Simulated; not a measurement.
**Where Mg_i (6-fold void) puts its levels in the gap of MgSc2S4 (Fd-3m)**

Aim: at which Fermi levels does Mg_i (6-fold void) in MgSc2S4 (Fd-3m) change its charge? The model is a cell of 56 host atoms with 1 Mg put in.

Method: place-levels on PBEsol runs: charge-transition levels and formation energies with image-charge correction and potential alignment at the atomic sites.

## (1) Set-up

The cell holds 57 atoms: 9 Mg, 16 Sc and 32 S. Cell: a = 10.581 Å, b = 10.581 Å, c = 10.581 Å, α = 90.0°, β = 90.0°, γ = 90.0°. It derives from MgSc2S4 (space group Fd-3m). Nearest the centre at fractional (0.250, 0.250, 0.008): Mg57 at 0.00 Å, S49 at 2.30 Å, S29 at 2.30 Å, S25 at 2.30 Å, S53 at 2.30 Å, Sc21 at 2.34 Å, Sc17 at 2.34 Å, Mg5 at 2.56 Å.

Screening for the image-charge correction: ε∞ = 6.61, ε0 = 15.67, from a response run on this crystal (DFPT, PBEsol) at that run's own cell.

The cell's shortest repeat is 10.6 Å.

## (2) What was run first

A transition level is the Fermi level at which two charge states cost the same, so each charge needs its own total energy, at its own relaxed structure.

Each atom starts 0.05 Å or so off its site in a random direction: a symmetric start keeps its symmetry, and would miss off-centre moves and Jahn–Teller distortions. Forces are taken at one point at (¼, ¼, ¼). The cell holds 1 electron more than the neutral one, with a uniform background that keeps it neutral on the whole. The electron count is odd, so at least one spin is unpaired; this run locks the moment at 1 μB.

The sampling was tested on the host first: at the k-points planned (1x1x1 shifted 0.25 0.25 0.25) its energy lies 0.000 eV an atom from the dense-mesh value, under the bound of 0.02 eV set for this test; that bounds the host's error, not the defect's.

One of the inputs; charge, spin and start change from state to state.

The input, qm1_M1.relax/input.yaml:

```yaml
crystal:
  lattice:
    - [10.58071308, 0.0, 0.0]
    - [0.0, 10.58071308, 0.0]
    - [0.0, 0.0, 10.58071308]
  atoms:
    - { symbol: Mg, position: [0.0, 0.0, 0.0] }
    - { symbol: Mg, position: [0.0, 0.5, 0.5] }
    - { symbol: Mg, position: [0.5, 0.0, 0.5] }
    - { symbol: Mg, position: [0.5, 0.5, 0.0] }
    - { symbol: Mg, position: [0.25, 0.25, 0.25] }
    - { symbol: Mg, position: [0.25, 0.75, 0.75] }
    - { symbol: Mg, position: [0.75, 0.25, 0.75] }
    - { symbol: Mg, position: [0.75, 0.75, 0.25] }
    - { symbol: Sc, position: [0.125, 0.125, 0.625] }
    - { symbol: Sc, position: [0.125, 0.625, 0.125] }
    - { symbol: Sc, position: [0.625, 0.125, 0.125] }
    - { symbol: Sc, position: [0.625, 0.625, 0.625] }
    - { symbol: Sc, position: [0.375, 0.375, 0.625] }
    - { symbol: Sc, position: [0.375, 0.875, 0.125] }
    - { symbol: Sc, position: [0.875, 0.375, 0.125] }
    - { symbol: Sc, position: [0.875, 0.875, 0.625] }
    - { symbol: Sc, position: [0.375, 0.125, 0.875] }
    - { symbol: Sc, position: [0.375, 0.625, 0.375] }
    - { symbol: Sc, position: [0.875, 0.125, 0.375] }
    - { symbol: Sc, position: [0.875, 0.625, 0.875] }
    - { symbol: Sc, position: [0.125, 0.375, 0.875] }
    - { symbol: Sc, position: [0.125, 0.875, 0.375] }
    - { symbol: Sc, position: [0.625, 0.375, 0.375] }
    - { symbol: Sc, position: [0.625, 0.875, 0.875] }
    - { symbol: S, position: [0.38308278, 0.11691722, 0.11691722] }
    - { symbol: S, position: [0.38308278, 0.61691722, 0.61691722] }
    - { symbol: S, position: [0.88308278, 0.11691722, 0.61691722] }
    - { symbol: S, position: [0.88308278, 0.61691722, 0.11691722] }
    - { symbol: S, position: [0.36691722, 0.36691722, 0.86691722] }
    - { symbol: S, position: [0.36691722, 0.86691722, 0.36691722] }
    - { symbol: S, position: [0.86691722, 0.36691722, 0.36691722] }
    - { symbol: S, position: [0.86691722, 0.86691722, 0.86691722] }
    - { symbol: S, position: [0.36691722, 0.13308278, 0.63308278] }
    - { symbol: S, position: [0.36691722, 0.63308278, 0.13308278] }
    - { symbol: S, position: [0.86691722, 0.13308278, 0.13308278] }
    - { symbol: S, position: [0.86691722, 0.63308278, 0.63308278] }
    - { symbol: S, position: [0.11691722, 0.11691722, 0.38308278] }
    - { symbol: S, position: [0.11691722, 0.61691722, 0.88308278] }
    - { symbol: S, position: [0.61691722, 0.11691722, 0.88308278] }
    - { symbol: S, position: [0.61691722, 0.61691722, 0.38308278] }
    - { symbol: S, position: [0.38308278, 0.38308278, 0.38308278] }
    - { symbol: S, position: [0.38308278, 0.88308278, 0.88308278] }
    - { symbol: S, position: [0.88308278, 0.38308278, 0.88308278] }
    - { symbol: S, position: [0.88308278, 0.88308278, 0.38308278] }
    - { symbol: S, position: [0.13308278, 0.36691722, 0.63308278] }
    - { symbol: S, position: [0.13308278, 0.86691722, 0.13308278] }
    - { symbol: S, position: [0.63308278, 0.36691722, 0.13308278] }
    - { symbol: S, position: [0.63308278, 0.86691722, 0.63308278] }
    - { symbol: S, position: [0.13308278, 0.13308278, 0.86691722] }
    - { symbol: S, position: [0.13308278, 0.63308278, 0.36691722] }
    - { symbol: S, position: [0.63308278, 0.13308278, 0.36691722] }
    - { symbol: S, position: [0.63308278, 0.63308278, 0.86691722] }
    - { symbol: S, position: [0.11691722, 0.38308278, 0.11691722] }
    - { symbol: S, position: [0.11691722, 0.88308278, 0.61691722] }
    - { symbol: S, position: [0.61691722, 0.38308278, 0.61691722] }
    - { symbol: S, position: [0.61691722, 0.88308278, 0.11691722] }
  supercell: [1, 1, 1]
  defects: [{ interstitial: { symbol: Mg, position: [0.25, 0.25, 0.007651] } }]
total_charge: -1
basis:
  ecutwfc: 420
  xc_grid: 2
hamiltonian:
  xc: pbesol
kpoints:
  mp_grid: { grid: [1, 1, 1], shift: [0.25, 0.25, 0.25] }
magnetization:
  spin_polarized: true
  initial_magnetization: 1
  spin_locking: { lock_magnetization: hard }
scf:
  occupations: { method: fixed }
  max_iter: 60
output:
  forces: true
  charged_corrections: { epsilon: 6.61, static_epsilon: 15.67 }
relax:
  f_tol: 0.02
  max_steps: 80
  random_displacement: { amplitude: 0.05, seed: 7839 }
checkpoint:
  write: "../qm1_M1.relax.run"
  compress: false
  write_wavefunctions: true
  write_every: 100000
```

The run is started by

```bash
dft run input.yaml --threads 4 --pin off --max-ram 14131MiB --backend cpu --events-out ev --progress --plain --runs-dir out
```

The relaxed structure is kept and the sampling changed to a 2×2×2 shifted mesh.

The run of this state that the levels use, under PBEsol:

The input, qm1_M1.point/input.yaml:

```yaml
crystal:
  checkpoint: "../qm1_M1.relax.run"
  host: checkpoint
total_charge: -1
basis:
  ecutwfc: 420
  xc_grid: 2
hamiltonian:
  xc: pbesol
kpoints:
  mp_grid: { grid: [2, 2, 2], shift: [0.5, 0.5, 0.5] }
magnetization:
  spin_polarized: true
  initial_magnetization: 1
  spin_locking: { lock_magnetization: hard }
scf:
  occupations: { method: fermi_dirac, width: 0.01 }
  max_iter: 60
output:
  forces: true
  eigenvalues: true
  charged_corrections:
    epsilon: 6.61
    static_epsilon: 15.67
    defect_position: [0.25, 0.25, 0.007651]
  eigenstates: { localisation: true }
  populations: true
  efg: {}
checkpoint:
  read: "../qm1_M1.relax.run"
  write: "../qm1_M1.point.run"
  compress: false
  write_wavefunctions: false
  write_every: 100000
```

Relaxations under PBEsol at one point at (¼, ¼, ¼); times on 4 threads of Arm Neoverse V1, shared host:

```
charge  moment (μB)  occupations    outcome  steps  largest displacement against the far atoms (Å)     time
    −1            1        fixed  converged      7                                            0.41  4.8 min
     0            0        fixed  converged      7                                            0.43    2 min
    +1            1        fixed  converged      7                                            0.44  3.6 min
    +2            0        fixed  converged      8                                            0.45  1.9 min
     0            2        fixed  converged      7                                            0.43  4.9 min
```

Single points under PBEsol at a 2×2×2 shifted mesh; times on 4 threads of Arm Neoverse V1, shared host:

| charge | moment (μB) | occupations | outcome | time |
| --- | --- | --- | --- | --- |
| −1 | 1 | fermi-dirac | converged | 4.2 min |
| 0 | 0 | fermi-dirac | converged | 1.9 min |
| +1 | 1 | fermi-dirac | converged | 3.8 min |
| +2 | 0 | fermi-dirac | converged | 97 s |
| 0 | 2 | fermi-dirac | converged | 4.8 min |

Distances (Å) from Mg57 to the nearest atoms after relaxation with PBEsol:

| charge | moment (μB) | 1. | 2. | 3. | 4. | 5. | 6. |
| --- | --- | --- | --- | --- | --- | --- | --- |
| −1 | 1 | S 2.30 | S 2.30 | S 2.39 | S 2.40 | Mg 2.80 | Sc 2.83 |
| 0 | 0 | S 2.30 | S 2.30 | S 2.39 | S 2.40 | Mg 2.79 | Sc 2.84 |
| 0 | 2 | S 2.30 | S 2.30 | S 2.39 | S 2.40 | Mg 2.82 | Sc 2.85 |
| +1 | 1 | S 2.30 | S 2.30 | S 2.39 | S 2.40 | Mg 2.81 | Sc 2.86 |
| +2 | 0 | S 2.30 | S 2.30 | S 2.40 | S 2.40 | Mg 2.83 | Sc 2.88 |

## (3) Levels against the band edges, PBEsol

A charged cell interacts with its images and the background, and its potential has another zero than the host's. place-levels removes the first by a point-charge model, screened by the static dielectric constant since the ions have relaxed around the charge, and the second by comparing potentials at atoms far from the defect.

The host is a run of the defect-free crystal in the same cutoffs, grids and k-points, so that basis and sampling errors cancel in part in the differences. Its band edges come from a run of the primitive cell that searches the zone for them. Chemical potentials are energies per atom of Mg (hcp), run with the same functional and cutoff.

The input, levels.point.yaml:

```yaml
host:
  run: host.point.run
  levels_from: { run: edges.point.run }
states: [qm1_M1.point.run, q0.point.run, qp1_M1.point.run, qp2.point.run, q0_M2.point.run]
geometry_from:
  qm1_M1.point.run: qm1_M1.relax.run
  q0.point.run: q0.relax.run
  qp1_M1.point.run: qp1_M1.relax.run
  qp2.point.run: qp2.relax.run
  q0_M2.point.run: q0_M2.relax.run
  host.point.run: host.relax.run
chemical_potentials:
  Mg:
    energy: -1912.053531
    dataset: "<sha256 of the dataset>"
epsilon: 6.61
static_epsilon: 15.67
vertical:
  - { from: qm1_M1.point.run, to: qm1_M1.point_neutral.run }
  - { from: qp1_M1.point.run, to: qp1_M1.point_neutral.run }
  - { from: qp2.point.run, to: qp2.point_neutral.run }
```

The run is started by

```bash
dft place-levels levels.point.yaml -- --threads 4 --pin off --max-ram 14131MiB
```

Numbers of over 12 decimals in the logs are rounded to 6 here.

The log of the run:

```text
[... repeated set-up lines and file paths are left out, and long positions are rounded to six places ...]
(+2/+1) 1.476 eV above the valence edge (+1.535 eV without the band-filling correction), in the conduction band; not on the lower envelope
(+1/0) 1.464 eV above the valence edge (+1.701 eV without the band-filling correction), 0.000 eV under the conduction edge; not on the lower envelope
(0/-1) 1.464 eV above the valence edge (+1.857 eV without the band-filling correction), 0.000 eV under the conduction edge; not on the lower envelope
(+2/-1) 1.468 eV above the valence edge (+1.698 eV without the band-filling correction), in the conduction band: charges between them are lowest nowhere
formation energy of charge +2: -1.635 eV with the Fermi level at the valence edge
formation energy of charge +1: -0.160 eV with the Fermi level at the valence edge
formation energy of charge 0: +1.304 eV with the Fermi level at the valence edge
formation energy of charge -1: +2.768 eV with the Fermi level at the valence edge
vertical -1 to 0: no energy, since no alignment is typed
  the change from vertical[0].from (qm1_M1.point.run) to vertical[0].to (qm1_M1.point_neutral.run): by its potential at epsilon 6.61 it stands at 0.758 0.758 0.846, with an rms radius of about 7.4 Å (4.7 4.7 3.3 Å across the planes of the cell's vectors); [...]
vertical +1 to 0: no energy, since no alignment is typed
  the change from vertical[1].from (qp1_M1.point.run) to vertical[1].to (qp1_M1.point_neutral.run): by its potential at epsilon 6.61 it stands at 0.247 0.248 0.940, with an rms radius of about 7.5 Å (4.4 4.4 4.2 Å across the planes of the cell's vectors); [...]
vertical +2 to 0: no energy, since no alignment is typed
  the change from vertical[2].from (qp2.point.run) to vertical[2].to (qp2.point_neutral.run): by its potential at epsilon 6.61 it stands at 0.250 0.251 0.880, with an rms radius of about 7.2 Å (4.2 4.2 4.2 Å across the planes of the cell's vectors); [...]
  edges by pbesol of host.levels_from (edges.point.run), its mesh sampled to repeats of 37.41 Å (the valence edge +0.133 eV and the conduction edge -0.382 eV from those of the host's own run), gap 1.464 eV; the host is sampled to repeats of 29.93 Å
  the defect's cells are sampled to repeats of 29.93 Å, like sampling
  charge +2: -79422.6725 eV with its correction of +0.837 eV, at epsilon 15.67, aligned at sites: +0.1681 eV, mean over 29 atomic sites at or beyond 5.29 Å from the defect at [0.2500, 0.2500, 0.0077], with -0.000630 for the charge's moments and without [...]
  charge +1: -79415.2104 eV with its correction of +0.358 eV, at epsilon 15.67, aligned at sites: +0.2350 eV, mean over 29 atomic sites at or beyond 5.29 Å from the defect at [0.2500, 0.2500, 0.0077], with -0.000522 for the charge's moments and without [...]
  states[2] (qp1_M1.point.run): levels filled in part (TS 0.002 eV): its energy is of no whole electron's
  charge 0: +0.000 eV for its dipole among its images, +0.004 omitted
  states[1] (q0.point.run): levels filled in part (TS 0.007 eV): its energy is of no whole electron's
  charge -1: -79399.7986 eV with its correction of -0.254 eV, at epsilon 15.67, aligned at sites: +0.3770 eV, mean over 29 atomic sites at or beyond 5.29 Å from the defect at [0.2500, 0.2500, 0.0077], with -0.000136 for the charge's moments and without [...]
  states[0] (qm1_M1.point.run): levels filled in part (TS 0.003 eV): its energy is of no whole electron's
  charge 0: states[4] (q0_M2.point.run) stands 0.025 eV higher, with a moment of 2.00 μB against 0.00
  states[4] (q0_M2.point.run): levels filled in part (TS 0.003 eV): its energy is of no whole electron's
  of states[3] (qp2.point.run): it parts from the run at its places by a charge that spreads by about 4.2 Å along one vector (1.8 Å or more is wide), by its potential at epsilon 6.61, taken for that of held ions (one typed too small widens it), where the cell [...]
  of states[2] (qp1_M1.point.run): it parts from the run at its places by a charge that spreads by about 4.4 Å along one vector (1.8 Å or more is wide), by its potential at epsilon 6.61, taken for that of held ions (one typed too small widens it), where the [...]
  of states[1] (q0.point.run): a band-filling correction moves a carrier to the host's band edge, which changes its energy by -0.298 eV; its displacements don't fall off away from the defect: farther atoms stand 0.07 Å off the host's places. [...]
  of states[0] (qm1_M1.point.run): it parts from the run at its places by a charge that spreads by about 4.7 Å along one vector (1.8 Å or more is wide), by its potential at epsilon 6.61, taken for that of held ions (one typed too small widens it), where the [...]
  of states[4] (q0_M2.point.run): its displacements don't fall off away from the defect: farther atoms stand 0.073 Å off the host's places. [...]
  vertical[0].from (qm1_M1.point.run): levels filled in part (TS 0.003 eV): its energy is of no whole electron's
  of vertical[0].from (qm1_M1.point.run): its displacements don't fall off away from the defect: farther atoms stand 0.066 Å off the host's places. [...]
  vertical[0].to (qm1_M1.point_neutral.run): levels filled in part (TS 0.009 eV): its energy is of no whole electron's
  of vertical[0].to (qm1_M1.point_neutral.run): its displacements don't fall off away from the defect: farther atoms stand 0.066 Å off the host's places. [...]
  vertical[1].from (qp1_M1.point.run): levels filled in part (TS 0.002 eV): its energy is of no whole electron's
  of vertical[1].from (qp1_M1.point.run): its displacements don't fall off away from the defect: farther atoms stand 0.077 Å off the host's places. [...]
  vertical[1].to (qp1_M1.point_neutral.run): levels filled in part (TS 0.009 eV): its energy is of no whole electron's
  of vertical[1].to (qp1_M1.point_neutral.run): its displacements don't fall off away from the defect: farther atoms stand 0.077 Å off the host's places. [...]
  of vertical[2].from (qp2.point.run): its displacements don't fall off away from the defect: farther atoms stand 0.085 Å off the host's places. [...]
  vertical[2].to (qp2.point_neutral.run): levels filled in part (TS 0.012 eV): its energy is of no whole electron's
  of vertical[2].to (qp2.point_neutral.run): its displacements don't fall off away from the defect: farther atoms stand 0.085 Å off the host's places. [...]
```

Run time: 0.56 s. Hardware: 4 threads of Arm Neoverse V1, shared host.

(Part 1 of 2 ends here.)

[Logs are printed without paths, hosts, clocks, repeated set-up lines and the standing remarks that a program may print on its own settings, such as how far it seeks lower states.]

[Hosts, paths, dates, database ids (printed as entryN), source tags and the programs' standing remarks are cut or masked in the printed files.]

[Where a table of states has a column of steps, it counts the stored structures, which are thinned; the runs took as many ionic steps or more.]

[A defect's name tells the site on which it was built; relaxed atoms can leave that site.]

[For some hosts the program warned that the k-mesh of the response run may be too coarse for force constants and the static dielectric constant; such warnings are not shown here.]
